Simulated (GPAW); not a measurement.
# Core-hole calculation of the Ti K edge in BaTiO3 (P4mm), part 2 of 3

What does one-electron theory with a core hole give for the Ti K edge of BaTiO3 (P4mm)?

GPAW 26.7.0; X-ray absorption from dipole matrix elements to empty bands, plane-wave PAW PBE.

So far. Step 2 (The field without a hole): The mesh shows a gap of 1.81 eV, so the hole is first treated in a charged cell, without the excited electron. Step 3 (Spectrum without a core hole, Ti atom 2): Main maxima below 30 eV (height): 3.6 eV (0.48), 4.9 eV (0.48), 13.2 eV (2.26), 18.6 eV (2.24) and 26.1 eV (2.36). A K edge sees empty p states. The weak features of the first eV are p character mixed into the empty d bands; the main 4p edge lies above them.

The database entry behind the starting cell differs from later determinations by our own check (c/a about 0.6 % short), so it need not match the best structure at ambient conditions.

## (5) Spectrum with FCH, Ti atom 2

The holes are 5.7 Å apart. In GPAW the data set carries the hole's charge, so charge=0 means a charged cell and charge=-1 a neutral one. The excited electron is left out and a uniform background balances the charge. After the field has converged, empty bands are computed with the density fixed and the dipole matrix elements are summed.

xas.py reads:

```python
import numpy as np
from ase import Atoms
from ase.parallel import parprint, paropen
from gpaw import GPAW, PW, FermiDirac, Mixer, MixerDif, setup_paths
from gpaw.test import gen
setup_paths.insert(0, '.')
gen('Ti', name='fch1s', xcname='PBE', corehole=(1, 0, 1), write_xml=True)
from gpaw.mpi import world
world.barrier()

atoms = Atoms('Ba2Ti2O6',
    cell=[[-3.9998, 3.9998, 0],
     [-3.9998, -3.9998, 0],
     [3.9998, 0, 4.018]],
    scaled_positions=[[0, 0, 0],
     [0.5, 0.5, 0],
     [0.245, 0.745, 0.49],
     [0.745, 0.245, 0.49],
     [0.5085, 0.0085, 0.517],
     [0.0085, 0.5085, 0.517],
     [0.0085, 0.0085, 0.517],
     [0.5085, 0.5085, 0.517],
     [0.0095, 0.5095, 0.019],
     [0.5095, 0.0095, 0.019]],
    pbc=True)
atoms.calc = calc = GPAW(legacy_gpaw=True, mode=PW(500, force_complex_dtype=True), xc='PBE', setups={2: 'fch1s'},
    kpts={'size': (5, 5, 5), 'gamma': True}, occupations=FermiDirac(0.02),
    charge=0, mixer=Mixer(0.1, 5, 50), maxiter=150,
    convergence={'density': 0.0001, 'eigenstates': 1e-6}, txt='scf.txt')
energy = atoms.get_potential_energy() + calc.get_reference_energy()
ef = calc.get_fermi_level()
out = dict(energy=energy, fermi=ef, forces=atoms.get_forces().tolist())
parprint(f'all-electron energy {energy:.4f} eV, Fermi level {ef:.4f} eV')
ev = np.array([[calc.get_eigenvalues(k, s) for k in range(len(calc.get_ibz_k_points()))] for s in range(calc.get_number_of_spins())])
out['homo'], out['lumo'], out['counts'] = ev[ev < ef].max(), ev[ev > ef].min(), sorted(set((ev < ef).sum((0, 2)).tolist()))
out['filled'] = (ev[:, 0] < ef).sum(1).tolist()

from ase.units import Ha
from gpaw.xas import dipole_matrix_elements
nb = int(calc.get_number_of_electrons() / 2) + 90
top, nb = nb, nb + 8 + nb // 12
nscf = calc.fixed_density(kpts={'size': (6, 6, 6), 'gamma': True}, nbands=nb,
    convergence={'bands': top, 'eigenstates': 1e-5}, maxiter=60, txt='nscf.txt')
cell = atoms.cell.array
ops = [cell.T @ U.T @ np.linalg.inv(cell.T) for U in nscf.wfs.kd.symmetry.op_scc]
filled = [40]  # bands filled in the ground state, by spin
E = np.arange(-6, 34, 0.1)
fwhm = np.interp(E, [4, 25], [0.94, 3.5])
Y, X, zero, highest = 0, 0, 1e9, 1e9
for spin in range(nscf.get_number_of_spins()):
    wfs = nscf.wfs
    A = dipole_matrix_elements(wfs.setups[2])
    eps = np.zeros((wfs.kd.nibzkpts, nb))
    d = np.zeros((3, A.shape[1], wfs.kd.nibzkpts, nb), complex)
    for kpt in wfs.kpt_u:
        if kpt.s == spin and 2 in kpt.P_ani:
            eps[kpt.k] = kpt.eps_n * Ha
            d[:, :, kpt.k] = (kpt.weight * wfs.nspins / 2) ** 0.5 * np.inner(A, kpt.P_ani[2])
    world.sum(eps)
    world.sum(d)
    T = np.einsum('amkn,bmkn->abkn', d, d.conj()).real
    T = sum(np.einsum('ai,ijkn,bj->abkn', R, T, R) for R in ops) / len(ops)
    empty = np.ones_like(eps, bool) & (np.arange(nb) >= filled[spin])
    zero, highest = min(zero, eps[empty].min()), min(highest, eps[:, top - 1].min())
    lines = [(eps, T, empty)] if spin == 0 else lines + [(eps, T, empty)]
for eps, T, empty in lines:
    f = np.einsum('aakn->akn', T).reshape(3, -1)
    x = eps.ravel() - zero
    w = np.interp(x, E, fwhm) / 2.35482
    g = np.exp(-0.5 * ((E[:, None] - x) / w) ** 2) / (w * (2 * np.pi) ** 0.5)
    Y = Y + (f * empty.ravel()) @ g.T
    X = X + (f * ~empty.ravel()) @ g.T
out.update(E=E.round(2).tolist(), xas=Y.tolist(), xes=X.tolist(), zero=zero, valid=highest - zero, nk=len(eps), nb=nb)
for i in range(0, len(E), 10):
    parprint(f'{E[i]:7.2f}', *(f'{v:10.3e}' for v in Y[:, i]))
import json
with paropen('out.json', 'w') as f:
    json.dump(out, f)
```

Command:

```bash
$ OMP_NUM_THREADS=1 mpirun -n 4 gpaw python xas.py
```

Numbers of over 12 decimals in the logs are rounded to 6 here.

Output:

```text
Input parameters:
  convergence: {density: 0.0001,
                eigenstates: 1e-06}
  kpts: {gamma: True,
         size: (5, 5, 5)}
  maxiter: 150
  mixer: {backend: pulay,
          beta: 0.1,
          method: separate,
          nmaxold: 5,
          weight: 50}
  mode: {ecut: 500.0,
         force_complex_dtype: True,
         name: pw}
  occupations: {fixmagmom: False,
                name: fermi-dirac,
                width: 0.02}
  setups: {2: fch1s}
  xc: PBE

Initialize ...

[... PAW data sets ...]

Reference energy: -496253.239547  # eV

Spin-paired calculation

[... convergence settings ...]
Symmetries present (total): 4
  [... symmetry matrices ...]

125 k-points: 5 x 5 x 5 Monkhorst-Pack grid
27 k-points in the irreducible part of the Brillouin zone
       k-points in crystal coordinates                weights
   0:     0.00000000    0.00000000    0.00000000          1/125
   1:     0.00000000    0.00000000    0.20000000          2/125
   2:     0.00000000    0.00000000    0.40000000          2/125
   3:     0.00000000    0.20000000    0.00000000          4/125
   4:     0.00000000    0.20000000    0.20000000          4/125
   5:     0.00000000    0.20000000    0.40000000          2/125
   6:     0.00000000    0.40000000   -0.20000000          2/125
   7:     0.00000000    0.40000000    0.00000000          4/125
   8:     0.00000000    0.40000000    0.40000000          4/125
   9:     0.20000000    0.00000000    0.00000000          4/125
          ...
  26:     0.40000000    0.40000000    0.40000000          8/125

Wave functions: Plane wave expansion
  Cutoff energy: 500.000 eV
  Number of coefficients (min, max): 3250, 3287
  Pulay-stress correction: 0.000000 eV/Ang^3 (de/decut=0.000000)
  Using FFTW library
  Wavefunction extrapolation:
    Improved wavefunction reuse through dual PAW basis

Occupation numbers: Fermi-Dirac:
  width: 0.0200  # eV

Eigensolver
   Davidson(niter=2)

Densities:
  Coarse grid: 30*30*30 grid
  Fine grid: 60*60*60 grid
  Total Charge: 1.000000

Density mixing:
  Method: separate
  Backend: pulay
  Linear mixing parameter: 0.1
  old densities: 5
  Width of damping distribution: 1.1
  Damping of long wavelength oscillations: 50

[... Hamiltonian set-up ...]
Number of atoms: 10
Number of atomic orbitals: 60
Number of bands in calculation: 52
Number of valence electrons: 80
Bands to converge: occupied

... initialized

Initializing position-dependent things.

Density initialized from atomic densities
Creating initial wave functions:
  52 bands from LCAO basis set

               Ti   O
              O        O
            Ti O O
         Ba       Ba
            O

Atomic positions and initial magnetic moments

Positions:
   0 Ba     0.000000    0.000000    0.000000    ( 0.0000,  0.0000,  0.0000)
   1 Ba    -3.999800    0.000000    0.000000    ( 0.0000,  0.0000,  0.0000)
   2 Ti    -1.999900   -1.999900    1.968820    ( 0.0000,  0.0000,  0.0000)
   3 Ti    -1.999900    1.999900    1.968820    ( 0.0000,  0.0000,  0.0000)
   4 O      0.000000    1.999900    2.077306    ( 0.0000,  0.0000,  0.0000)
   5 O      0.000000   -1.999900    2.077306    ( 0.0000,  0.0000,  0.0000)
   6 O      1.999900   -0.000000    2.077306    ( 0.0000,  0.0000,  0.0000)
   7 O     -1.999900   -0.000000    2.077306    ( 0.0000,  0.0000,  0.0000)
   8 O     -1.999900   -1.999900    0.076342    ( 0.0000,  0.0000,  0.0000)
   9 O     -1.999900    1.999900    0.076342    ( 0.0000,  0.0000,  0.0000)

Unit cell:
           periodic     x           y           z      points  spacing
  1. axis:    yes   -3.999800    3.999800    0.000000    30     0.1542
  2. axis:    yes   -3.999800   -3.999800    0.000000    30     0.1542
  3. axis:    yes    3.999800    0.000000    4.018000    30     0.1339

  Lengths:   5.656571   5.656571   5.669455
  Angles:  119.924854 119.924854  90.000000

Effective grid spacing dv^(1/3) = 0.1682

iter:   1  -105.468663
iter:   2   -99.817966   -1.00  -1.02
iter:   3   -96.352881   -1.18  -1.09
iter:   4   -95.981459   -1.38  -1.34
iter:   5   -95.865716   -2.00  -1.51
iter:   6   -96.105916   -1.94  -1.55
iter:   7   -95.756869   -2.18  -1.73
iter:   8   -95.696674   -2.64  -2.06
iter:   9   -95.692314   -3.23  -2.33
iter:  10   -95.691742c  -3.79  -2.52
iter:  11   -95.690715c  -4.39  -2.79
iter:  12   -95.690101c  -4.70  -2.87
iter:  13   -95.690150c  -4.96  -3.08
iter:  14   -95.690244c  -5.32  -3.25
iter:  15   -95.690254c  -6.12c -3.64
iter:  16   -95.690256c  -6.92c -3.83
iter:  17   -95.690255c  -7.00c -3.95
iter:  18   -95.690254c  -7.16c -4.14c

Converged after 18 iterations.

Dipole moment: (3.828682, 0.109558, -5.403119) |e|*Ang

Energy contributions relative to reference atoms: (reference = -496253.239547)

Kinetic:        +35.176941
Potential:      -60.928572
External:        +0.000000
XC:             -69.987533
Entropy (-ST):   -0.000000
Local:           +0.048909
SIC:             +0.000000
--------------------------
Free energy:    -95.690254
Extrapolated:   -95.690254

Showing only first 2 kpts
 Kpt  Band  Eigenvalues  Occupancy
  0    38      7.27445    2.00000
  0    39      7.33661    2.00000
  0    40      8.05679    0.00000
  0    41      8.30068    0.00000

  1    38      6.94815    2.00000
  1    39      7.32641    2.00000
  1    40      8.05322    0.00000
[...]
Fermi level: 7.68866

Gap: 0.717 eV
Transition (v -> c):
  (s=0, k=0, n=39, [0.00, 0.00, 0.00]) -> (s=0, k=1, n=40, [0.00, 0.00, 0.20])
Direct/indirect transitions are different
Direct gap: 0.720 eV
Transition at: (s=0, k=0, n=39, [0.00, 0.00, 0.00])

Forces in eV/Ang:
  0 Ba    0.00000    0.00000    0.10082
  1 Ba    0.00000    0.00000    0.10082
  2 Ti    0.00000    0.00000   -0.68957
  3 Ti    0.00000   -0.00000   -0.63037
  4 O     1.18501    0.00000   -0.14501
  5 O    -1.18501   -0.00000   -0.14501
  6 O     0.00000    1.18501   -0.14501
  7 O    -0.00000   -1.18501   -0.14501
  8 O     0.00000   -0.00000    1.89657
  9 O     0.00000   -0.00000   -0.20865
Scalar-relativistic atomic PBE calculation for Ti (Titanium, Z=22)
Core hole in 1s state (1s occupation: 1.0)
600 radial gridpoints.
|------------------------------------------------|
|------------------------------------------------|
[... the atom generator's iteration count ...]

Energy contributions:
-------------------------
Kinetic:     +674.447474
XC:           -35.419629
Potential:  -1308.910167
-------------------------
Total:       -669.882321

state      eigenvalue         ekin         rmax
-----------------------------------------------
1s^1.0 :  -188.328446   241.595575        0.045
2s^2.0 :   -22.066272    44.136720        0.261
2p^6.0 :   -19.008306    43.727640        0.209
3s^2.0 :    -2.998602     9.442615        0.829
3p^6.0 :    -2.109826     8.339293        0.841
3d^2.0 :    -0.656112     5.317940        0.856
4s^2.0 :    -0.453889     1.327875        2.530
4p^0.0 :    -0.294989     0.947178        2.971
-----------------------------------------------
(units: Bohr and Hartree)

Generating PAW setup
Kinetic energy of the core from tauc = 595.323382
Cutoffs:
rc(s)=2.400
rc(p)=2.000
rc(d)=2.000
rc(vbar)=1.800
rc(comp)=2.300
rc(nct)=2.400

Kinetic energy of the core states: 592.234858
Charge: 1.0
Core electrons: 9.0
Valence electrons: 12.0
Pseudo-core charge: 0.000000
Shape function alpha=1.890
Pseudo-electron charge 5.313599
state    eigenvalue         norm
--------------------------------
3s(2) :    -2.998602     0.216592
4s(2) :    -0.453889     1.019903
3p(6) :    -2.109826     0.333325
4p(0) :    -0.294989     0.968752
3d(2) :    -0.656112     0.420330
*d    :     0.343888
--------------------------------

Diagonalizing with gridspacing h=0.050

state   all-electron     PAW
-------------------------------
3s:      -2.998602    -2.998884
3p:      -2.109826    -2.110472
3d:      -0.656112    -0.656704
*f:                   -0.028297
-------------------------------
all-electron energy -496348.9298 eV, Fermi level 7.6887 eV
[...]
31.00  4.252e-07  4.252e-07  4.057e-07
  32.00  4.117e-07  4.117e-07  3.943e-07
  33.00  4.081e-07  4.081e-07  3.887e-07
```

The job ended after 2.6 min (4 MPI ranks of Arm Neoverse V2, shared host; peak memory 0.46 GiB; 10 min of CPU time).

The Ti K spectrum, Ti atom 2, full core hole (charged cell) (energy from the lowest empty level; intensity scaled to a mean of 1 over the first 20 eV; polarised curves are means over the symmetry-equivalent atoms):

```
E (eV)  isotropic  ε ⊥ c  ε ∥ c
  -2.0       0.00   0.00   0.00
  -1.5       0.00   0.00   0.00
  -1.0       0.00   0.00   0.00
  -0.5       0.00   0.00   0.00
   0.0       0.01   0.02   0.00
   0.5       0.02   0.03   0.00
   1.0       0.01   0.01   0.01
   1.5       0.03   0.01   0.06
   2.0       0.14   0.06   0.30
   2.5       0.26   0.14   0.49
   3.0       0.19   0.14   0.30
   3.5       0.06   0.04   0.09
   4.0       0.04   0.03   0.04
   4.5       0.22   0.21   0.25
   5.0       0.57   0.53   0.63
   5.5       0.60   0.56   0.67
   6.0       0.31   0.29   0.35
   6.5       0.14   0.14   0.14
   7.0       0.15   0.16   0.13
   7.5       0.20   0.21   0.18
   8.0       0.22   0.23   0.20
   8.5       0.20   0.21   0.19
   9.0       0.18   0.18   0.17
   9.5       0.16   0.16   0.15
  10.0       0.15   0.15   0.15
  10.5       0.17   0.17   0.17
  11.0       0.23   0.23   0.23
  11.5       0.35   0.35   0.36
  12.0       0.61   0.59   0.65
  12.5       1.07   1.02   1.15
  13.0       1.68   1.61   1.82
  13.5       2.27   2.18   2.43
  14.0       2.64   2.58   2.77
  14.5       2.77   2.75   2.81
  15.0       2.73   2.75   2.69
  15.5       2.62   2.66   2.53
  16.0       2.48   2.53   2.38
  16.5       2.32   2.37   2.24
  17.0       2.18   2.21   2.11
  17.5       2.08   2.11   2.02
  18.0       2.07   2.10   2.00
  18.5       2.14   2.18   2.06
  19.0       2.25   2.30   2.16
  19.5       2.34   2.40   2.24
  20.0       2.36   2.41   2.24
  20.5       2.28   2.34   2.16
  21.0       2.15   2.21   2.03
  21.5       2.01   2.07   1.89
  22.0       1.90   1.95   1.79
  22.5       1.84   1.89   1.75
  23.0       1.84   1.89   1.76
  23.5       1.89   1.93   1.81
  24.0       1.95   1.99   1.88
  24.5       2.03   2.07   1.96
  25.0       2.11   2.14   2.04
  25.5       2.17   2.21   2.10
  26.0       2.22   2.26   2.15
  26.5       2.25   2.29   2.17
  27.0       2.24   2.28   2.16
  27.5       2.19   2.23   2.11
  28.0       2.09   2.13   2.01
  28.5       1.95   1.99   1.88
  29.0       1.79   1.83   1.72
  29.5       1.63   1.66   1.57
  30.0       1.49   1.52   1.44
  30.5       1.39   1.41   1.34
  31.0       1.33   1.35   1.29
  31.5       1.30   1.32   1.26
  32.0       1.29   1.31   1.25
```

Main maxima below 30 eV (height): 2.6 eV (0.26), 5.3 eV (0.64), 7.9 eV (0.22), 14.6 eV (2.77), 19.8 eV (2.36) and 26.7 eV (2.25). A K edge sees empty p states. The first eV above the zero hold little dipole weight, as the lowest empty bands are of d character; the main edge, of 4p character, rises through 0.6 near 12 eV above the zero.

The hole costs E(hole) − E(ground) = 4976.30 eV, and the lowest empty level of the hole cell on the spectrum's mesh lies at 8.05 eV, which puts the zero at 4984.35 eV. One term is added: -22.82 eV, since the hole is spin-paired here and a spin-polarised one costs that much less in the free atom (computed apart). The photon energy is then 4961.53 eV. The tabulated edge of the element is 4966 eV. The functional and the charged cell's background leave an error of a few eV in such absolute values.

[end of part 2 of 3]

[Banner, clock and machine lines of the logs are left out without a mark of their own.]

[Logs are printed without paths, hosts, clocks, repeated set-up lines and the standing remarks that a program may print on its own settings, such as how far it seeks lower states.]

[Hosts, paths, dates, database ids (printed as entryN), source tags and the programs' standing remarks are cut or masked in the printed files.]

[Lists of maxima count a maximum above −3 eV only where it reaches 4 % of the highest in the window and stands out from its surroundings by 2 % of it (1.5 % where it reaches 55 %); shoulders and weaker maxima are passed over, and of the rest the first, up to two pre-edge ones and the few strongest are named.]

[This study's Quantum ESPRESSO runs used version 7.5.]
